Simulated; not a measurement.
**How little is enough? Convergence of the optics of ZnBr2 (model structure)**

Numerical settings are varied one series at a time, to find where the response of ZnBr2 (model structure) stops changing and what that costs.

Main program and level: unnamed code; DFT, PBE, plane-wave PAW, default files, scalar-relativistic, independent-particle optical response without local fields.

Report form: the programs' logs are mostly left out.

## (1) Set-up

The cell holds 3 atoms: 2 Br and 1 Zn. Its edges and angles: a = 4.068 Å, b = 4.068 Å, c = 29.665 Å, α = 90.0°, β = 90.0°, γ = 90.0°. All Cl replaced by Br in a single layer of ZnCl2. Vacuum lies along c. The height across the vacuum is the one that the program set for its solve, not the one typed.

As a file:

```cif
data_structure
_symmetry_space_group_name_H-M 'P 1'
_symmetry_Int_Tables_number 1
_cell_length_a 4.0677
_cell_length_b 4.0677
_cell_length_c 29.6652
_cell_angle_alpha 90.000
_cell_angle_beta 90.000
_cell_angle_gamma 90.000
_cell_volume 490.85
loop_
_atom_site_label
_atom_site_type_symbol
_atom_site_fract_x
_atom_site_fract_y
_atom_site_fract_z
_atom_site_occupancy
Br1 Br 0.50000 0.00000 0.36406 1
Br2 Br 0.00000 0.50000 0.26521 1
Zn3 Zn 0.00000 0.00000 0.31464 1
```

## (2) Relaxation

Spectra hang on bond lengths, so the cell is first brought to its minimum.

The input, input.yaml:

```yaml
crystal:
  lattice:
    - [4.06773006, 0.0, 0.0]
    - [0.0, 4.06773006, 0.0]
    - [0.0, 0.0, 18.6675]
  atoms:
    - { symbol: Br, position: [0.5, 0.0, 0.57854864] }
    - { symbol: Br, position: [0.0, 0.5, 0.42145136] }
    - { symbol: Zn, position: [0.0, 0.0, 0.5] }
  periodic: [true, true, false]
kpoints:
  mp_grid: { grid: [6, 6, 1] }
scf:
  occupations: { method: fermi_dirac, width: 0.05 }
hamiltonian:
  xc: pbe
  pseudopotentials: { kind: paw }
output:
  forces: true
  stress: true
relax:
  f_tol: 0.02
  max_steps: 50
  cell: {}
```

Started as:

```bash
dft run input.yaml --threads 4 --pin off --max-ram 8192MiB --backend cpu --events-out ev --progress --plain --runs-dir out
```

Elapsed: 11 s, on 4 threads of Arm Neoverse V1, shared host; peak memory 0.64 GiB.

The relaxation ends with a largest force component of 2.9e-4 eV/Å.

## (3) Ground state and bands

First the ground state: is it a metal or has it a gap?

The input, input.yaml:

```yaml
crystal:
  lattice:
    - [3.9120663289, 0.0, 0.0]
    - [0.0, 3.9120663289, 0.0]
    - [0.0, 0.0, 17.96]
  atoms:
    - { symbol: Br, position: [0.5, 0.0, 0.5824850981] }
    - { symbol: Br, position: [0.0, 0.5, 0.4175149019] }
    - { symbol: Zn, position: [0.0, 0.0, 0.5] }
kpoints:
  mp_grid: { grid: [6, 6, 1] }
  band_path:
    path: [[0.5, 0.5, 0.0], [0.0, 0.0, 0.0], [0.0, 0.5, 0.0], [0.5, 0.5, 0.0]]
    npoints: 16
scf:
  occupations: { method: fermi_dirac, width: 0.05 }
  n_extra_bands: 7
hamiltonian:
  xc: pbe
  pseudopotentials: { kind: paw }
output:
  forces: true
  stress: true
  populations: true
  write_bands: true
```

Run time: 4.3 s. Hardware: 4 threads; peak memory 0.52 GiB; 16 s of CPU time.

There is a gap, 3.39 eV on the path, so no carriers' term is needed.

## (4) Spectrum

With the density converged, the vertical transitions are summed over the zone.

input.yaml, the sections that differ from step 3:

```yaml
kpoints:
  mp_grid: { grid: [6, 6, 1] }
scf:
  occupations: { method: fixed }
output:
  optics:
    e_range: [0, 15]
    de: 0.05
    sigma: 0.15
    nscf_kmesh: { grid: [14, 14, 1] }
    bands: { spectra_wanted_up_to: 15 }
# crystal, hamiltonian: as in step 3
```

It took 39 s on 4 threads; peak memory 1.1 GiB.

The absorbance of the free sheet, E ∥ x or y has structure finer than the step of the table below, so its rows give means over 0.5 eV, whole bins alone (the curve runs from 0 to 15 eV). Peaks (eV: height): 5.15: 10.4, 7.45: 11.3, 8.50: 12.6, 9.60: 17.2, 12.25: 8.19.

Table of absorbance of the free sheet, E ∥ x or y by photon energy; means over each step:

| photon energy (eV) | absorbance of the free sheet, E ∥ x or y (%) |
| --- | --- |
| 2.5 | 0 |
| 3.0 | 0.00467 |
| 3.5 | 0.831 |
| 4.0 | 1.52 |
| 4.5 | 1.46 |
| 5.0 | 6.97 |
| 5.5 | 5.68 |
| 6.0 | 3.97 |
| 6.5 | 6.46 |
| 7.0 | 7.97 |
| 7.5 | 10.5 |
| 8.0 | 8.42 |
| 8.5 | 11.3 |
| 9.0 | 9.57 |
| 9.5 | 15.0 |
| 10.0 | 12.3 |
| 10.5 | 9.75 |
| 11.0 | 6.32 |
| 11.5 | 6.02 |
| 12.0 | 7.66 |
| 12.5 | 6.29 |
| 13.0 | 4.84 |
| 13.5 | 4.70 |
| 14.0 | 3.71 |
| 14.5 | 3.90 |

## (5) K-mesh of the sum at mesh points

A plain sum over mesh points converges slowly, because sharp features of the joint density of states are sampled at few places.

Edit input.yaml of step 4 so:

```diff
@@ -21,3 +21,4 @@
     sigma: 0.15
-    nscf_kmesh: { grid: [14, 14, 1] }
+    nscf_kmesh: { grid: [6, 6, 1] }
+    kdotp_interpolation: "off"
     bands: { spectra_wanted_up_to: 15 }
```

The other runs of the series differ from it in this setting alone.

| k-mesh of the sum at mesh points | static polarisability along x (Å) | against the last (%) | curve against the last (%) | time | memory (GiB) |
| --- | --- | --- | --- | --- | --- |
| 6×6×1 | 1.421 | +1.20 | 27.1 | 8.2 s | 0.63 |
| 8×8×1 | 1.406 | +0.18 | 14.9 | 11 s | 0.66 |
| 10×10×1 | 1.404 | +0.03 | 11.4 | 15 s | 0.69 |
| 14×14×1 | 1.404 | +0.00 | 7.0 | 25 s | 0.81 |
| 18×18×1 | 1.404 | +0.00 | 3.7 | 38 s | 1 |
| 25×25×1 | 1.404 | +0.00 | 0.0 | 60 s | 1.5 |

The curve's departure is the area between Im ε of a run and of the last, over the area under the last, as far as both reach. Times are for 4 threads of Arm Neoverse V1, shared host.

The absorbance of the free sheet has structure finer than the step of the table below, so its rows give means over 0.25 eV, whole bins alone (the curve runs from 0 to 15 eV). Peaks (eV: height): 6×6×1 5.050: 14.0, 6.300: 11.4, 7.000: 11.2, 7.500: 12.7, 8.300: 14.4, 9.600: 17.5, 10.750: 11.7; 14×14×1 5.350: 9.60, 7.500: 11.9, 8.550: 12.8, 9.600: 17.4, 12.200: 7.98; 25×25×1 5.150: 10.4, 7.500: 11.4, 8.500: 12.6, 9.600: 17.3, 12.200: 8.36.

The runs together. The absorbance of the free sheet by photon energy; means over each step:

| photon energy (eV) | 6×6×1 (%) | 14×14×1 (%) | 25×25×1 (%) |
| --- | --- | --- | --- |
| 2.75 | 0 | 0 | 0 |
| 3.00 | 0.00346 | 6.7e-4 | 4.0e-4 |
| 3.25 | 0.426 | 0.114 | 0.104 |
| 3.50 | 1.06 | 0.866 | 0.904 |
| 3.75 | 1.42 | 1.41 | 1.36 |
| 4.00 | 1.63 | 1.49 | 1.54 |
| 4.25 | 1.03 | 1.51 | 1.46 |
| 4.50 | 1.26 | 1.22 | 1.24 |
| 4.75 | 3.58 | 2.57 | 2.57 |
| 5.00 | 11.8 | 7.28 | 7.48 |
| 5.25 | 5.24 | 9.09 | 8.68 |
| 5.50 | 1.90 | 5.62 | 5.38 |
| 5.75 | 2.60 | 2.86 | 4.31 |
| 6.00 | 3.61 | 5.08 | 3.60 |
| 6.25 | 9.38 | 4.55 | 5.04 |
| 6.50 | 6.88 | 6.51 | 6.90 |
| 6.75 | 4.34 | 7.18 | 6.58 |
| 7.00 | 9.81 | 7.94 | 8.25 |
| 7.25 | 7.48 | 8.93 | 9.09 |
| 7.50 | 11.7 | 11.4 | 11.0 |
| 7.75 | 7.80 | 9.85 | 10.1 |
| 8.00 | 7.57 | 8.19 | 8.02 |
| 8.25 | 13.2 | 8.47 | 8.65 |
| 8.50 | 12.5 | 12.2 | 12.1 |
| 8.75 | 7.86 | 10.3 | 10.2 |
| 9.00 | 6.35 | 8.64 | 8.95 |
| 9.25 | 13.1 | 12.0 | 11.9 |
| 9.50 | 16.4 | 15.9 | 15.9 |
| 9.75 | 15.4 | 15.0 | 14.8 |
| 10.00 | 11.3 | 11.7 | 12.0 |
| 10.25 | 9.64 | 11.1 | 11.5 |
| 10.50 | 9.50 | 10.5 | 9.75 |
| 10.75 | 11.0 | 7.66 | 7.62 |
| 11.00 | 7.00 | 5.80 | 6.32 |
| 11.25 | 5.07 | 5.38 | 5.42 |
| 11.50 | 6.61 | 6.13 | 5.91 |
| 11.75 | 6.03 | 7.27 | 7.32 |
| 12.00 | 6.08 | 7.69 | 7.43 |
| 12.25 | 7.08 | 7.69 | 8.00 |
| 12.50 | 6.77 | 6.10 | 6.12 |
| 12.75 | 5.37 | 5.05 | 4.91 |
| 13.00 | 4.17 | 4.70 | 4.80 |
| 13.25 | 4.47 | 5.11 | 5.02 |
| 13.50 | 5.27 | 4.83 | 4.76 |
| 13.75 | 4.44 | 3.99 | 4.12 |
| 14.00 | 3.91 | 3.61 | 3.66 |
| 14.25 | 4.64 | 3.68 | 3.55 |
| 14.50 | 3.21 | 3.89 | 3.89 |
| 14.75 | 3.60 | 4.08 | 4.16 |

From 8×8×1 on, the result stays within 1 % of the last run, at 19 % of its time. The whole curve is within 5 % from 18×18×1 on.

## (6) K-mesh with k·p interpolation

Interpolation inside the mesh's cells should converge on much coarser meshes.

Edit input.yaml of step 5 so:

```diff
@@ -22,3 +22,2 @@
     nscf_kmesh: { grid: [6, 6, 1] }
-    kdotp_interpolation: "off"
     bands: { spectra_wanted_up_to: 15 }
```

The other runs of the series differ from it in this setting alone.

| k-mesh with k·p interpolation | static polarisability along x (Å) | against the last (%) | main peak (eV) | curve against the last (%) | time | memory (GiB) |
| --- | --- | --- | --- | --- | --- | --- |
| 6×6×1 | 1.404 | +0.03 | 9.58 | 0.1 | 14 s | 0.88 |
| 8×8×1 | 1.404 | +0.01 | 9.58 | 0.1 | 20 s | 0.91 |
| 10×10×1 | 1.404 | -0.00 | 9.58 | 0.1 | 25 s | 0.95 |
| 14×14×1 | 1.404 | +0.00 | 9.58 | 0.1 | 39 s | 1.1 |
| 20×20×1 | 1.404 | +0.00 | 9.58 | 0.0 | 63 s | 1.4 |

Times are for 4 threads of Arm Neoverse V1, shared host.

The absorbance of the free sheet has structure finer than the step of the table below, so its rows give means over 0.5 eV, whole bins alone (the curve runs from 0 to 15 eV). Peaks (eV: height): 6×6×1 5.15: 10.4, 7.45: 11.3, 8.50: 12.6, 9.60: 17.2, 12.25: 8.18; 10×10×1 5.15: 10.4, 7.45: 11.3, 8.50: 12.6, 9.60: 17.2, 12.25: 8.18; 20×20×1 5.15: 10.4, 7.45: 11.3, 8.50: 12.6, 9.60: 17.2, 12.25: 8.18.

The runs together. The absorbance of the free sheet by photon energy; means over each step:

| photon energy (eV) | 6×6×1 (%) | 10×10×1 (%) | 20×20×1 (%) |
| --- | --- | --- | --- |
| 2.5 | 0 | 0 | 0 |
| 3.0 | 0.00466 | 0.00464 | 0.00463 |
| 3.5 | 0.831 | 0.831 | 0.831 |
| 4.0 | 1.52 | 1.52 | 1.52 |
| 4.5 | 1.46 | 1.46 | 1.46 |
| 5.0 | 6.96 | 6.96 | 6.96 |
| 5.5 | 5.68 | 5.68 | 5.68 |
| 6.0 | 3.97 | 3.97 | 3.97 |
| 6.5 | 6.46 | 6.46 | 6.46 |
| 7.0 | 7.97 | 7.97 | 7.97 |
| 7.5 | 10.5 | 10.5 | 10.5 |
| 8.0 | 8.43 | 8.43 | 8.43 |
| 8.5 | 11.3 | 11.3 | 11.3 |
| 9.0 | 9.57 | 9.57 | 9.57 |
| 9.5 | 15.0 | 15.0 | 15.0 |
| 10.0 | 12.3 | 12.3 | 12.3 |
| 10.5 | 9.75 | 9.75 | 9.75 |
| 11.0 | 6.32 | 6.33 | 6.32 |
| 11.5 | 6.02 | 6.02 | 6.02 |
| 12.0 | 7.66 | 7.66 | 7.66 |
| 12.5 | 6.29 | 6.29 | 6.29 |
| 13.0 | 4.83 | 4.84 | 4.84 |
| 13.5 | 4.70 | 4.70 | 4.70 |
| 14.0 | 3.71 | 3.71 | 3.71 |
| 14.5 | 3.90 | 3.90 | 3.90 |

Even the cheapest run, 6×6×1, lies within 1 % of the last. The whole curve is within 5 % from 6×6×1 on.

## (7) Number of bands

Each empty band adds transitions at higher energy and a little to the static response.

Edit input.yaml of step 6 so:

```diff
@@ -21,3 +21,3 @@
     sigma: 0.15
-    nscf_kmesh: { grid: [6, 6, 1] }
-    bands: { spectra_wanted_up_to: 15 }
+    nscf_kmesh: { grid: [14, 14, 1] }
+    bands: { spectra_wanted_up_to: 6 }
```

The other runs of the series differ from it in this setting alone.

| number of bands | polarisability from the summed bands alone (angstrom) | against the last (%) | main peak (eV) | time | memory (GiB) |
| --- | --- | --- | --- | --- | --- |
| 23 bands | 1.194 | -14.52 | 5.14 | 22 s | 0.75 |
| 37 bands | 1.338 | -4.24 | 9.58 | 30 s | 0.86 |
| 61 bands | 1.377 | -1.46 | 9.58 | 39 s | 1.1 |
| 125 bands | 1.391 | -0.41 | 9.58 | 88 s | 1.4 |
| 231 bands | 1.397 | +0.00 | 9.58 | 3.6 min | 2.4 |

Times are for 4 threads of Arm Neoverse V1, shared host.

The runs together. Absorbance of the free sheet, 23 bands = 61 bands = 231 bands against photon energy; read off at these points:

| photon energy (eV) | absorbance of the free sheet, 23 bands = 61 bands = 231 bands (%) |
| --- | --- |
| 3.00 | 2.3e-5 |
| 3.20 | 0.0162 |
| 3.40 | 0.478 |
| 3.60 | 1.25 |
| 3.80 | 1.38 |
| 4.00 | 1.54 |
| 4.20 | 1.61 |
| 4.40 | 1.10 |
| 4.60 | 1.53 |
| 4.80 | 2.84 |
| 5.00 | 7.64 |
| 5.15 | 10.4 |
| 5.20 | 9.85 |
| 5.40 | 6.22 |
| 5.60 | 4.66 |
| 5.80 | 4.06 |
| 6.00 | 3.77 |
| 6.20 | 4.22 |
| 6.40 | 6.71 |

From 125 bands on, the result stays within 1 % of the last run, at 40 % of its time. With the program's estimate for the higher bands added, the runs give 1.404 to 1.404, so the estimate removes most of this error.

## (8) Basis size

The basis has to describe filled and empty states alike.

Edit input.yaml of step 7 so:

```diff
@@ -16,2 +16,4 @@
   pseudopotentials: { kind: paw }
+basis:
+  ecutwfc: 230.0
 output:
@@ -22,2 +24,2 @@
     nscf_kmesh: { grid: [14, 14, 1] }
-    bands: { spectra_wanted_up_to: 6 }
+    bands: { spectra_wanted_up_to: 15 }
```

The other runs of the series differ from it in this setting alone.

| basis size | static polarisability along x (Å) | against the last (%) | main peak (eV) | curve against the last (%) | time | memory (GiB) |
| --- | --- | --- | --- | --- | --- | --- |
| 230 eV | 1.365 | -2.74 | 9.67 | 10.8 | 19 s | 0.78 |
| 290 eV | 1.396 | -0.57 | 9.60 | 2.7 | 26 s | 0.85 |
| 360 eV | 1.404 | +0.00 | 9.58 | 0.2 | 35 s | 0.96 |
| 420 eV | 1.404 | +0.02 | 9.58 | 0.2 | 39 s | 1.1 |
| 520 eV | 1.404 | -0.00 | 9.58 | 0.2 | 57 s | 1.3 |
| 670 eV | 1.404 | +0.00 | 9.58 | 0.0 | 87 s | 1.6 |

Times are for 4 threads of Arm Neoverse V1, shared host.

From 290 eV on, the result stays within 1 % of the last run, at 30 % of its time. The whole curve is within 5 % from 290 eV on.

## (9) K-mesh of the static perturbation run

This series holds local fields and the functional's kernel, unlike the sums above. Perturbation theory needs no empty bands, but the field response converges with the mesh more slowly than the energy.

The input, input.yaml:

```yaml
crystal:
  lattice:
    - [3.9120663289, 0.0, 0.0]
    - [0.0, 3.9120663289, 0.0]
    - [0.0, 0.0, 17.96]
  atoms:
    - { symbol: Br, position: [0.5, 0.0, 0.5824850981] }
    - { symbol: Br, position: [0.0, 0.5, 0.4175149019] }
    - { symbol: Zn, position: [0.0, 0.0, 0.5] }
  periodic: [true, true, false]
kpoints:
  mp_grid: { grid: [4, 4, 1] }
scf:
  occupations: { method: fixed }
hamiltonian:
  xc: pbe
  pseudopotentials: { kind: paw }
dielectric:
  field_mesh: kpoints
```

The other runs of the series differ from it in this setting alone.

| k-mesh of the static perturbation run | static polarisability along x (Å) | against the last (%) | time | memory (GiB) |
| --- | --- | --- | --- | --- |
| 4×4×1 | 1.202 | -3.03 | 17 s | 0.8 |
| 5×5×1 | 1.223 | -1.31 | 22 s | 0.88 |
| 7×7×1 | 1.237 | -0.22 | 39 s | 1.2 |
| 10×10×1 | 1.24 | +0.00 | 86 s | 1.8 |

Times are for 4 threads of Arm Neoverse V1, shared host.

From 7×7×1 on, the result stays within 1 % of the last run, at 45 % of its time.

## (10) Outcome

```yaml
k_mesh_of_the_sum_at_mesh_points: 8×8×1 (1.406 Å, 11 s)
k_mesh_with_k_p_interpolation: 6×6×1 (1.404 Å, 14 s)
number_of_bands: 125 bands (1.391 angstrom, 88 s)
basis_size: 290 eV (1.396 Å, 26 s)
k_mesh_of_the_static_perturbation_run: 7×7×1 (1.237 Å, 39 s)
```

In words: Settings that hold the static response within 1 %: number of bands (summed bands alone): 125 bands; k-mesh of the static perturbation run: 7×7×1; basis size: 290 eV; k-mesh of the sum at mesh points: 8×8×1; k-mesh with k·p interpolation: 6×6×1. The static response is most sensitive to the number of bands (summed bands alone), where the cheapest run is off by 14.5 %. For the whole curve within 5 %: k-mesh of the sum at mesh points: 18×18×1; k-mesh with k·p interpolation: 6×6×1; basis size: 290 eV. Converging each setting alone doesn't prove that they hold together. Convergence concerns the numerics only. In the base spectrum excitons and phonon-assisted transitions are missing, and so are local fields; PBE gaps are as a rule too small, which pulls the onset down and the polarisability up. In the base run ε includes the program's bounded estimate of what the bands above those summed add. In the base run the cell is 18.0 Å high, and the in-plane polarisability is (ε − 1) times that height over 4π; a run in another cell uses its own height.

[Logs are printed without paths, hosts, clocks, repeated set-up lines and the standing remarks that a program may print on its own settings, such as how far it seeks lower states.]

[Hosts, paths, dates, database ids (printed as entryN), source tags and the programs' standing remarks are cut or masked in the printed files.]
